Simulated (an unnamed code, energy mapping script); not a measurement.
# CrI2 monolayer: energy mapping under r²SCAN+U (2.27 eV), part 3 of 3

Aim: the exchange couplings of CrI2 monolayer from the energies of a few collinear orders, and the ordering temperature that they give.

r²SCAN with U = 2.27 eV on Cr d, ortho-atomic projectors; plane waves, U on orthogonalised atomic orbitals unless named otherwise, collinear spin, no spin–orbit coupling.

So far. Step 7 (Parallel start in cell C (9 atoms)): The run ends ferromagnetic. For each magnetic atom its energy differs from the parallel run of the first cell by -0.06 meV, an error that one common reference would have brought in. Step 8 (Uncompensated ++− start in cell C (9 atoms)): The run ends ferrimagnetic, 2.64 meV a magnetic atom above the parallel order of its cell.

## 9. Run 7 (parallel; cell D, 12 atoms)

The parallel order again, as the reference for this cell.

input.yaml

```yaml
crystal:
  lattice:
    - [0.0, 7.103472458, 0.0]
    - [-8.202383472, 14.206944916, 0.0]
    - [0.0, 0.0, 18.25888]
  atoms:
    - { symbol: Cr, position: [0.666667, 0.74999975, 0.500291], spin: 3.0 }
    - { symbol: Cr, position: [0.666667, 0.99999975, 0.500291], spin: 3.0 }
    - { symbol: Cr, position: [0.666667, 0.24999975, 0.500291], spin: 3.0 }
    - { symbol: Cr, position: [0.666667, 0.49999975, 0.500291], spin: 3.0 }
    - { symbol: I, position: [3.33e-07, 0.24999975, 0.410759] }
    - { symbol: I, position: [3.33e-07, 0.49999975, 0.410759] }
    - { symbol: I, position: [3.33e-07, 0.74999975, 0.410759] }
    - { symbol: I, position: [3.33e-07, 0.99999975, 0.410759] }
    - { symbol: I, position: [0.333333667, 0.99999975, 0.589241] }
    - { symbol: I, position: [0.333333667, 0.24999975, 0.589241] }
    - { symbol: I, position: [0.333333667, 0.49999975, 0.589241] }
    - { symbol: I, position: [0.333333667, 0.74999975, 0.589241] }
magnetization:
  spin_polarized: true
kpoints:
  mp_grid: { grid: [8, 4, 1] }
hamiltonian:
  xc: r2scan
  hubbard:
    sites:
      - { species: Cr, l: d, u_eff: 2.27 }
      - { site: 0, l: d, u_eff: 2.27, starting_ns: [{ spin: up, occupation_matrix: cr1_major }, { spin: down, occupation_matrix: cr1_minor }] }
      - { site: 1, l: d, u_eff: 2.27, starting_ns: [{ spin: up, occupation_matrix: cr1_major }, { spin: down, occupation_matrix: cr1_minor }] }
      - { site: 2, l: d, u_eff: 2.27, starting_ns: [{ spin: up, occupation_matrix: cr1_major }, { spin: down, occupation_matrix: cr1_minor }] }
      - { site: 3, l: d, u_eff: 2.27, starting_ns: [{ spin: up, occupation_matrix: cr1_major }, { spin: down, occupation_matrix: cr1_minor }] }
    projectors: ortho-atomic
    occupation_matrices:
      cr1_major:
        matrix:
          - [0.993, 0.0, 0.0, 0.0, 0.0]
          - [0.0, 0.99, 0.0, 0.0, 0.003]
          - [0.0, 0.0, 0.56, 0.293, 0.0]
          - [0.0, 0.0, 0.293, 0.795, 0.0]
          - [0.0, 0.003, 0.0, 0.0, 0.992]
      cr1_minor:
        matrix:
          - [0.027, 0.0, 0.0, 0.0, 0.0]
          - [0.0, 0.079, 0.0, 0.0, -0.037]
          - [0.0, 0.0, 0.099, -0.051, 0.0]
          - [0.0, 0.0, -0.051, 0.064, 0.0]
          - [0.0, -0.037, 0.0, 0.0, 0.056]
scf:
  occupations: { method: fermi_dirac, width: 0.03 }
output:
  eigenvalues: true
```

On the command line:

```console
$ dft run input.yaml --threads 4 --pin off --max-ram 8192MiB --backend cpu --events-out ev --progress --plain --runs-dir out
```

Numbers of over 12 decimals in the logs are rounded to 6 here.

What it wrote:

```text
[...]
Crystal: 12 atoms, lattice volume = 1063.861 Å³
Basis set: ecut = 500 eV, 26971 PW (Γ), exchange–correlation on 216×480×540 points (64 copies of the dense FFT grid, shifted against one another)
Bands: 123, of which v1, the nominal top of the filled ones, is band 96 counted from 1 (95 counted from 0)
Symmetry: 8 space group operations
[...]
k-point 1 ↑: bands = [... 92 lower, -3.0649, -2.7112, -2.6590, -2.6113, -2.5755, -2.5552, -2.1293, -2.0970, ... 23 higher]
  k-point 2 ↑: bands = [... 92 lower, -2.6144, -2.6144, -2.6028, -2.6028, -2.3965, -2.3965, -2.3293, -2.3293, ... 23 higher]
  k-point 14 ↓: bands = [... 92 lower, 2.8677, 2.8677, 2.8677, 2.8677, 3.5728, 3.5728, 3.5728, 3.5728, ... 23 higher]
Occupation matrices written to <dir>
[key lines of the parts left out:]
SCF converged after 14 iterations
Magnetization: 16.0000 μB (104.0000 up, 88.0000 down)
Free energy (F): -73758.849472 eV
Fermi energy:    -0.352684 eV
```

Wall time 6.5 min (4 threads of Arm Neoverse V1, shared host); peak memory 6.9 GiB.

The run ends ferromagnetic. For each magnetic atom its energy differs from the parallel run of the first cell by -0.02 meV, an error that one common reference would have brought in.

## 10. Run 8 (compensated ++−−; cell D, 12 atoms)

This order reverses 4 of the 6 neighbours at 4.10 Å and 2 of the 6 neighbours at 7.10 Å, counted for an average magnetic atom.

input.yaml, as its differences from that of step 9:

```diff
@@ -8,4 +8,4 @@
     - { symbol: Cr, position: [0.666667, 0.99999975, 0.500291], spin: 3.0 }
-    - { symbol: Cr, position: [0.666667, 0.24999975, 0.500291], spin: 3.0 }
-    - { symbol: Cr, position: [0.666667, 0.49999975, 0.500291], spin: 3.0 }
+    - { symbol: Cr, position: [0.666667, 0.24999975, 0.500291], spin: -3.0 }
+    - { symbol: Cr, position: [0.666667, 0.49999975, 0.500291], spin: -3.0 }
     - { symbol: I, position: [3.33e-07, 0.24999975, 0.410759] }
@@ -29,4 +29,4 @@
       - { site: 1, l: d, u_eff: 2.27, starting_ns: [{ spin: up, occupation_matrix: cr1_major }, { spin: down, occupation_matrix: cr1_minor }] }
-      - { site: 2, l: d, u_eff: 2.27, starting_ns: [{ spin: up, occupation_matrix: cr1_major }, { spin: down, occupation_matrix: cr1_minor }] }
-      - { site: 3, l: d, u_eff: 2.27, starting_ns: [{ spin: up, occupation_matrix: cr1_major }, { spin: down, occupation_matrix: cr1_minor }] }
+      - { site: 2, l: d, u_eff: 2.27, starting_ns: [{ spin: up, occupation_matrix: cr1_minor }, { spin: down, occupation_matrix: cr1_major }] }
+      - { site: 3, l: d, u_eff: 2.27, starting_ns: [{ spin: up, occupation_matrix: cr1_minor }, { spin: down, occupation_matrix: cr1_major }] }
     projectors: ortho-atomic
```

What it wrote:

```text
[...]
Crystal: 12 atoms, lattice volume = 1063.861 Å³
Basis set: ecut = 500 eV, 26971 PW (Γ), exchange–correlation on 216×480×540 points (64 copies of the dense FFT grid, shifted against one another)
Bands: 123, of which v1, the nominal top of the filled ones, is band 96 counted from 1 (95 counted from 0)
Symmetry: 2 space group operations
[...]
k-point 1 ↑: bands = [... 92 lower, -2.2430, -2.1523, -1.0520, -0.9804, 0.0662, 0.1125, 2.6037, 2.6690, ... 23 higher]
  k-point 2 ↑: bands = [... 92 lower, -2.4748, -2.3806, -1.2349, -1.1703, 0.1199, 0.1402, 2.6299, 2.7745, ... 23 higher]
  k-point 14 ↓: bands = [... 92 lower, -2.3657, -2.3657, -1.2161, -1.2161, 0.1638, 0.1638, 2.7332, 2.7332, ... 23 higher]
Occupation matrices written to <dir>
[key lines of the parts left out:]
SCF converged after 14 iterations
Magnetization: 0.0000 μB (96.0000 up, 96.0000 down)
Free energy (F): -73758.771691 eV
Fermi energy:    -0.382158 eV
```

Run time: 4.1 min. Hardware: 4 threads; peak memory 6.8 GiB; 16 min of CPU time.

The run ends antiferromagnetic, 19.43 meV a magnetic atom above the parallel order of its cell.

## 11. The fit

Each energy difference is a sum of couplings weighted by the pairs that the order reverses. A few near shells are fitted to the differences by least squares. Energies are those extrapolated to zero occupation width, not the free energies F.

The orders that converged (zero: parallel moments in the same cell):

```
                      order  atoms  energy (meV a magnetic atom)  moments (μB)  moments kept as typed  opposed neighbours at 4.10, 7.10 Å
         parallel in cell A      6                          0.00          3.82                    yes                                0, 0
   compensated +− in cell A      6                          0.40          3.80                    yes                                4, 4
         parallel in cell B      9                          0.00          3.82                    yes                                0, 0
uncompensated ++− in cell B      9                         12.19  3.78 to 3.80                    yes                                4, 0
         parallel in cell C      9                          0.00          3.82                    yes                                0, 0
uncompensated ++− in cell C      9                          2.64  3.79 to 3.81                    yes                             2.67, 4
         parallel in cell D     12                          0.00          3.82                    yes                                0, 0
 compensated ++−− in cell D     12                         19.43          3.79                    yes                                4, 2
```

Couplings from the energies, with E = −Σ J e·e over ordered pairs:

| pair | distance (Å) | neighbours | J (meV) |
| --- | --- | --- | --- |
| Cr–Cr | 4.10 | 6 | 1.98 |
| Cr–Cr | 7.10 | 6 | -1.20 |

Adding the shell at 8.20 Å gives 0.70, -0.65 and 1.3 meV.

Limits of this fit: it misses the energies by up to 8.4 meV, so no temperature is drawn.

## 12. Summary of results

```json
{
  "lowest order tried": "parallel",
  "largest fitted value, Cr–Cr at 4.10 Å": "1.98 meV"
}
```

In words: Of the orders tried, CrI2 monolayer prefers parallel moments under r²SCAN+U (2.27 eV). The margin is only 0.40 meV a magnetic atom, within reach of the numerical errors of such runs. The largest fitted coupling is the Cr–Cr pair at 4.10 Å, ferromagnetic at 2.0 meV, across a ligand at about 91°. A ferromagnetic sign on a path near 90° is what the Goodenough–Kanamori rules expect, though these runs do not test the mechanism. The orders also reverse pairs at 8.20 Å, which are not fitted, so the fitted values hold their part too. With 4 differences for 2 couplings the fit misses by 8.4 meV at most, which is not small: farther shells, terms beyond the Heisenberg form or the mesh can cause that. In the fitted orders moments change by up to 0.96 % against the parallel run of the same cell, so their size stays put. The program narrowed the symmetry for the carried occupation matrices. Where that marks an ordered orbital filling, bonds of one length need not share one coupling; each fitted J is a mean over the bonds that the orders reverse.

[Logs and program files are shortened in this print: banners, set-up blocks, solver, clock and traceback lines can be left out without a mark of their own.]

[Logs are printed without paths, hosts, clocks, repeated set-up lines and the standing remarks that a program may print on its own settings, such as how far it seeks lower states.]

[Hosts, paths, dates, database ids (printed as entryN), source tags and the programs' standing remarks are cut or masked in the printed files.]

[Where a cell is said to come from a database of computed structures, the database is the Materials Project.]
